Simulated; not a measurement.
# The (001) face of hcp Sc (6-atom slab): surface electronic structure, part 3 of 3

Wanted: the bands by layer, the work function or ionisation potential, and valence spectra of the (001) face of hcp Sc (6-atom slab).

DFT, PBE, plane-wave PAW, default files, scalar-relativistic (the session's first sound run).

So far, work function, upper face (eV): step 3 (relaxing the atoms) 3.49; step 4 (layer-resolved bands, DOS and potential) 3.49.

## (5) With LDA

This step: DFT, LDA, plane-wave PAW, default files, scalar-relativistic.

The run is repeated with LDA on the same cell, to see how much the levels hang on the functional.

input.yaml

```yaml
crystal:
  lattice:
    - [3.309, 0.0, 0.0]
    - [-1.6545, 2.8656780611, 0.0]
    - [0.0, 0.0, 29.18325]
  atoms:
    - { symbol: Sc, position: [0.3333333333, 0.6666666667, 0.7201232548] }
    - { symbol: Sc, position: [0.6666666667, 0.3333333333, 0.6340673089] }
    - { symbol: Sc, position: [0.3333333333, 0.6666666667, 0.54517403] }
    - { symbol: Sc, position: [0.6666666667, 0.3333333333, 0.45482597] }
    - { symbol: Sc, position: [0.3333333333, 0.6666666667, 0.3659326911] }
    - { symbol: Sc, position: [0.6666666667, 0.3333333333, 0.2798767452] }
kpoints:
  mp_grid: { grid: [12, 12, 1] }
scf:
  occupations: { method: fermi_dirac, width: 0.05 }
  n_extra_bands: 10
hamiltonian:
  xc: lda
  pseudopotentials: { kind: paw }
output:
  forces: true
  write_potential: true
  volumetric_format: []
  eigenstates:
    kpoints:
      - [0.33333333, 0.33333333, 0.0]
      - [0.31666667, 0.31666667, 0.0]
      - [0.3, 0.3, 0.0]
      - [0.28333333, 0.28333333, 0.0]
      - [0.26666667, 0.26666667, 0.0]
      - [0.25, 0.25, 0.0]
      # [... 40 more points ...]
      - [0.36666667, 0.26666667, 0.0]
      - [0.35, 0.3, 0.0]
    e_range: [-8.0, 4.0]
    unfold:
      supercell_matrix: [[1, 0, 0], [0, 1, 0], [0, 0, 1]]
      layers:
        axis: 3
        edges: [0.142812, 0.322905, 0.456971, 0.543029, 0.677095, 0.857188]
```

Run with:

```sh
$ dft run input.yaml --threads 4 --pin off --max-ram 8192MiB --backend cpu --events-out ev --progress --plain --runs-dir out
```

Numbers of over 12 decimals in the logs are rounded to 6 here.

The log of the run:

```text
[...]
Crystal: 6 atoms, lattice volume = 276.731 Å³
Basis set: ecut = 420 eV, 5521 PW (Γ)
Bands: 43, of which v1, the nominal top of the filled ones, is band 33 counted from 1 (32 counted from 0)
Symmetry: 12 space group operations
[...]
k-points: 19 of 144
[...]
SCF iter   1: F=—  HF=-12532.302607 eV  |F-HF|=—  |Δ(HF+E_count)|=         —  Δρ=4.94e-3  dr2=1.09e0  ethr=1.77e-3  ⟨swp⟩=9.1  Hψ=4001  notcnv=0
[...]
SCF iter   9: F=-12532.272490 eV  HF=-12532.272490 eV  |F-HF|=3.84e-8  |Δ(HF+E_count)|=   4.31e-8  Δρ=2.33e-6  dr2=5.41e-8  ethr=1.52e-10  ⟨swp⟩=11.4  Hψ=5286  notcnv=0
SCF 1 converged in 9 iterations: F = -12532.272490 eV  dr2 = 5.41e-8
[...]
SCF converged after 9 iterations
Free energy (F): -12532.272490 eV
[...]
Internal energy: -12532.139181 eV  (E = F + TS)
E sigma→0 (E₀):  -12532.205836 eV
Entropy (-TS):   -0.133309 eV (-22.218 meV/atom)
Fermi energy:    3.239117 eV
[...]
--- Forces (eV/Å), atoms counted from 1 ---
  atom   1  Sc     0.00000000    -0.00000000    -0.33910578
  atom   2  Sc     0.00000000     0.00000000     0.06088479
  atom   3  Sc    -0.00000000    -0.00000000    -0.08291194
  atom   4  Sc    -0.00000000     0.00000000     0.08291194
  atom   5  Sc     0.00000000    -0.00000000    -0.06088479
  atom   6  Sc     0.00000000     0.00000000     0.33910578
  max |Σ_I F_I| component: 2.78e-17 eV/Å
--- Band table (eV; the first three rows and the last of 19) ---
  k-point 0: bands = [... 29 lower, 1.4004, 3.3007, 3.3052, 3.8269, 3.9871, 4.2998, 4.5449, 4.5449, ... 6 higher]
  k-point 1: bands = [... 29 lower, 1.5306, 3.3259, 3.3305, 3.6992, 3.8748, 4.2301, 4.4257, 4.4324, ... 6 higher]
  k-point 2: bands = [... 29 lower, 1.8834, 3.3223, 3.3419, 3.4143, 3.6588, 4.0479, 4.0936, 4.1100, ... 6 higher]
  k-point 18: bands = [... 29 lower, 2.8117, 2.8117, 2.8270, 2.8356, 3.2081, 3.2081, 3.5757, 3.5757, ... 6 higher]
```

Elapsed: 7.3 s, on 4 threads of Arm Neoverse V2, shared host; peak memory 0.71 GiB.

This step gave:

* free energy: -12532.2725 eV
* energy at zero smearing: -12532.2058 eV
* smearing term TS: 0.1333 eV
* Fermi energy: 3.239 eV
* work function, upper face: 3.632 eV
* work function, lower face: 3.632 eV

A(k,E), total over k along the path and E. Zero: Fermi level.

Values in eV⁻¹, 12 rows by 16 columns, each cell a mean:
```
7.2 5.7 4.1 4.5 5.4 4.6 4.0 4.2 5.1 5.0 3.9 3.4 3.3 4.3 6.5 7.2
7.5 7.6 7.4 5.6 3.8 2.8 2.5 2.6 3.3 4.4 5.5 5.1 4.7 4.9 5.8 7.3
6.8 5.1 3.2 2.3 1.2 0.6 0.5 0.5 0.8 1.7 2.9 3.8 4.0 4.7 6.5 6.9
0.9 2.5 2.3 1.7 1.7 1.3 1.0 1.1 1.6 1.7 2.0 3.4 4.8 4.2 2.0 0.9
0.3 0.5 2.1 1.7 1.4 1.4 1.5 1.5 1.3 1.5 2.1 2.0 0.8 0.6 0.4 0.3
0.2 0.2 0.7 1.9 1.5 1.3 1.3 1.3 1.4 1.7 1.6 0.4 0.2 0.2 0.2 0.2
0.1 0.1 0.2 0.9 1.8 1.5 1.3 1.4 1.7 1.6 0.4 0.1 0.1 0.1 0.1 0.1
0.1 0.1 0.1 0.2 0.9 1.8 1.7 1.8 1.5 0.4 0.1 0.1 0.1 0.1 0.1 0.1
0.0 0.0 0.1 0.1 0.2 0.5 1.0 0.8 0.3 0.1 0.1 0.1 0.1 0.1 0.0 0.0
0.0 0.0 0.0 0.1 0.1 0.1 0.2 0.1 0.1 0.1 0.0 0.0 0.0 0.0 0.0 0.0
0.0 0.0 0.0 0.0 0.0 0.1 0.1 0.1 0.1 0.0 0.0 0.0 0.0 0.0 0.0 0.0
0.0 0.0 0.0 0.0 0.0 0.0 0.0 0.0 0.0 0.0 0.0 0.0 0.0 0.0 0.0 0.0
```
Columns: k along the path (Å⁻¹) from 0 to 3.00; rows upwards: E (eV) from -7.7 to 0.981.

Peaks of A(k,E) at the labelled points: for each region the eleven nearest the zero at most, each over 6 % of that point's highest, and the highest may be left out; weight and spread sum the levels within three half widths or 0.3 eV, so near peaks share levels. Peaks of the spectral function:

```
point  weight on  E (eV)  A (1/eV)  weight near the peak  rms spread of levels (eV)
    K      total   -0.48     12.73                    11                      0.205
    K      total    0.48     8.405                    10                      0.313
    K        top   -0.58     1.698                 1.368                      0.227
    K        top     0.5     2.644                 2.574                       0.25
    K     middle   -0.44     2.446                 1.983                      0.182
    K     middle    0.84      1.04                 0.872                      0.219
    Γ      total   -4.92     2.073                     2                      0.192
    Γ      total   -4.56     2.188                     3                      0.397
    Γ      total   -3.98     2.001                     2                      0.291
    Γ      total    -3.2     1.918                     1                          0
    Γ      total   -2.38     1.987                     2                      0.277
    Γ      total   -1.84     1.949                     2                      0.277
    Γ      total    0.08     3.902                     3                      0.247
    Γ      total    0.74     4.439                     7                      0.286
    Γ        top   -4.54     0.409                 0.539                      0.359
    Γ        top   -3.98     0.504                 0.471                      0.288
    Γ        top   -3.22     0.441                 0.235                          0
    Γ        top    -2.4     0.343                 0.251                      0.255
    Γ        top   -1.86     0.198                 0.251                      0.255
    Γ        top    0.06      1.57                 0.961                      0.112
    Γ     middle   -4.94     0.457                 0.285                      0.085
    Γ     middle   -3.96     0.409                 0.248                      0.137
    Γ     middle   -3.22     0.169                 0.071                          0
    Γ     middle   -2.38     0.299                  0.36                      0.273
    Γ     middle   -1.84     0.385                  0.36                      0.273
    Γ     middle    0.66     0.844                  0.67                      0.199
    M      total   -1.36      6.27                     6                      0.186
    M      total   -0.16     5.807                     5                      0.187
    M      total    0.52     4.339                     3                       0.28
    M        top    -1.3     1.258                 0.981                      0.138
    M        top   -0.38     0.864                 0.634                      0.169
    M        top    0.52      1.54                 0.897                        0.1
    M     middle   -1.56     0.997                  0.94                      0.224
    M     middle   -1.14     0.791                 1.185                      0.388
    M     middle   -0.52     0.724                 1.187                      0.392
    M     middle    -0.1     1.107                 0.926                      0.208
```

The planar mean, electrostatic potential oscillates, so the rows of the table below give means over windows of 2.55 Å about each position, cut where the curve ends. Its maxima inside the range that stand out by 2 % of the span (Å: eV): 9.5: 0.658, 12.0: 0.866, 14.6: 1.04, 17.2: 0.866, 19.7: 0.658. Its minima: 8.2: -13.2, 10.7: -12.7, 13.3: -12.9, 15.9: -12.9, 18.5: -12.7, 21.0: -13.2.

From the Fermi level. Planar mean, electrostatic potential against z; means over each step:

| z (Å) | planar mean, electrostatic potential (eV) |
| --- | --- |
| 1.27 | 3.63 |
| 3.82 | 3.62 |
| 6.38 | 1.26 |
| 8.92 | -5.49 |
| 11.47 | -5.07 |
| 14.03 | -5.01 |
| 16.57 | -5.19 |
| 19.12 | -5.26 |
| 21.67 | -4.79 |
| 24.22 | 3.48 |
| 26.77 | 3.63 |

Levels are drawn here with a half width of 0.2 eV, so heights of A(k,E) don't compare between steps with other widths.

The two runs compared:

| quantity | this run | base run | difference |
| --- | --- | --- | --- |
| work function, upper face (eV) | 3.6322 | 3.4933 | 0.139 |
| work function, lower face (eV) | 3.6322 | 3.4933 | 0.139 |

The two runs differ clearly in the work function, upper face: 3.63 eV against 3.49 eV.

## (6) Other settings

This step: DFT, PBE, plane-wave PAW, default files, scalar-relativistic; changed: hamiltonian.dispersion = "d4", kpoints.mp_grid.grid = [10, 10, 1].

Other settings are tried.

input.yaml, the sections that differ from step 5:

```yaml
kpoints:
  mp_grid: { grid: [10, 10, 1] }
hamiltonian:
  xc: pbe
  pseudopotentials: { kind: paw }
  dispersion: d4
output:
  forces: true
  write_potential: true
  volumetric_format: []
  dos:
    projected: true
    de: 0.05
    e_range: [-30, 12]
    method: { smearing: { sigma: 0.15, scheme: gaussian } }
# crystal, scf: as in step 5
```

The log of the run:

```text
[...]
Crystal: 6 atoms, lattice volume = 276.731 Å³
Basis set: ecut = 420 eV, 5521 PW (Γ), exchange–correlation on 48×48×400 points (8 copies of the dense FFT grid, shifted against one another)
Bands: 43, of which v1, the nominal top of the filled ones, is band 33 counted from 1 (32 counted from 0)
Symmetry: 12 space group operations
[...]
k-points: 14 of 100
[...]
SCF iter   1: F=—  HF=-12814.803238 eV  |F-HF|=—  |Δ(HF+E_count)|=         —  Δρ=3.97e-3  dr2=8.57e-1  ethr=1.77e-3  ⟨swp⟩=9.5  Hψ=2986  notcnv=0
[...]
SCF iter   8: F=-12814.781231 eV  HF=-12814.781231 eV  |F-HF|=4.67e-8  |Δ(HF+E_count)|=   7.41e-8  Δρ=3.26e-6  dr2=7.95e-8  ethr=1.52e-10  ⟨swp⟩=13.2  Hψ=4268  notcnv=0
[...]
SCF 1 converged in 8 iterations: F = -12814.781231 eV  dr2 = 7.95e-8
[...]
SCF converged after 8 iterations
Free energy (F): -12814.781231 eV
[...]
Internal energy: -12814.648534 eV  (E = F + TS)
E sigma→0 (E₀):  -12814.714883 eV
Entropy (-TS):   -0.132697 eV (-22.116 meV/atom)
Fermi energy:    3.451038 eV
[...]
--- Forces (eV/Å), atoms counted from 1 ---
  atom   1  Sc    -0.00000000    -0.00000000    -0.07541908
  atom   2  Sc     0.00000000     0.00000000    -0.01113375
  atom   3  Sc     0.00000000    -0.00000000    -0.10106099
  atom   4  Sc     0.00000000     0.00000000     0.10106099
  atom   5  Sc    -0.00000000    -0.00000000     0.01113375
  atom   6  Sc     0.00000000     0.00000000     0.07541908
  max |Σ_I F_I| component: 3.70e-17 eV/Å
--- Band table (eV; the first three rows and the last of 14) ---
  k-point 0: bands = [... 29 lower, 1.6110, 3.5062, 3.5066, 3.9776, 4.1930, 4.5351, 4.8039, 4.8039, ... 6 higher]
  k-point 1: bands = [... 29 lower, 1.7945, 3.5355, 3.5406, 3.8126, 4.0550, 4.4499, 4.6243, 4.6316, ... 6 higher]
  k-point 2: bands = [... 29 lower, 2.2645, 3.4563, 3.4911, 3.5379, 3.8289, 4.1609, 4.1895, 4.2147, ... 6 higher]
  k-point 13: bands = [... 29 lower, 2.9690, 2.9737, 3.1095, 3.2170, 3.3653, 3.5633, 3.7074, 3.8421, ... 6 higher]
```

Wall time 2.4 s (4 threads); peak memory 0.7 GiB; 8.9 s of CPU time.

Residual by cycle:

cycle, log10 residual and a bar from the least value:
```
        1       -0.1 ##############################
        2       -1.3 #########################
        3       -2.4 ####################
        4       -3.5 ###############
        5       -3.9 ##############
        6       -4.8 ##########
        7       -6.1 ####
        8       -7.1
```

The run finished with changed settings (hamiltonian.dispersion = "d4" and kpoints.mp_grid.grid = [10, 10, 1]); it serves as a test.

Side by side:

```csv
quantity,this run,sound run,difference
smearing term TS (eV),0.13270,0.13303,-3.4e-4
Fermi energy (eV),3.4510,3.4514,-3.8e-4
gap by band count (eV),-0.62144,-0.62229,8.5e-4
DOS at the Fermi level (states/eV/cell),15.567,15.489,0.0782
"work function, upper face (eV)",3.4991,3.4933,0.00580
"work function, lower face (eV)",3.4991,3.4933,0.00580
```

## (7) What came out

| Quantity | Value |
| --- | --- |
| work function | 3.49 eV |
| Sc 3d centre of the filled part above −10 eV, from the plotted curve, layer 1 | -0.73 eV |
| Sc 3d centre of the filled part above −10 eV, from the plotted curve, layer 3 | -0.81 eV |

What this shows: The Fermi level of the (001) face of hcp Sc (6-atom slab) lies 3.49 eV below the vacuum. These regions are too coarse for a count of the upper face's surface states. At 21.2 eV the valence spectrum has its highest listed peak within 10.8 eV at 0.2 eV (Sc 3d). At 1486.7 eV the valence spectrum has its highest listed peaks within 13 eV at 0.2 eV (Sc 3d), 1.6 eV (Sc 4s), 2.4 eV (Sc 4s) and 3.0 eV (Sc 4s), and the deeper Sc 3p line at 27.9 eV is higher still (without the spin–orbit splitting that a measurement shows). The shell named is the one with most of the intensity, cross sections included, not always the one with most states there. With LDA, the work function moves from 3.49 to 3.63 eV. Small or evenly spaced maxima in the DOS and spectra can be ripples of the k-mesh or the slab's few quantum-well levels. The slab's own atoms span 12.8 Å, so bulk bands appear as a few quantum-well levels, and states of the two faces can mix.

[Logs are printed without paths, hosts, clocks, repeated set-up lines and the standing remarks that a program may print on its own settings, such as how far it seeks lower states.]

[Hosts, paths, dates, database ids (printed as entryN), source tags and the programs' standing remarks are cut or masked in the printed files.]

[Maps of the electrostatic potential energy from the program leave out the sawtooth potential of an applied field or a dipole correction, so their vacuum need not be flat; work functions include it.]
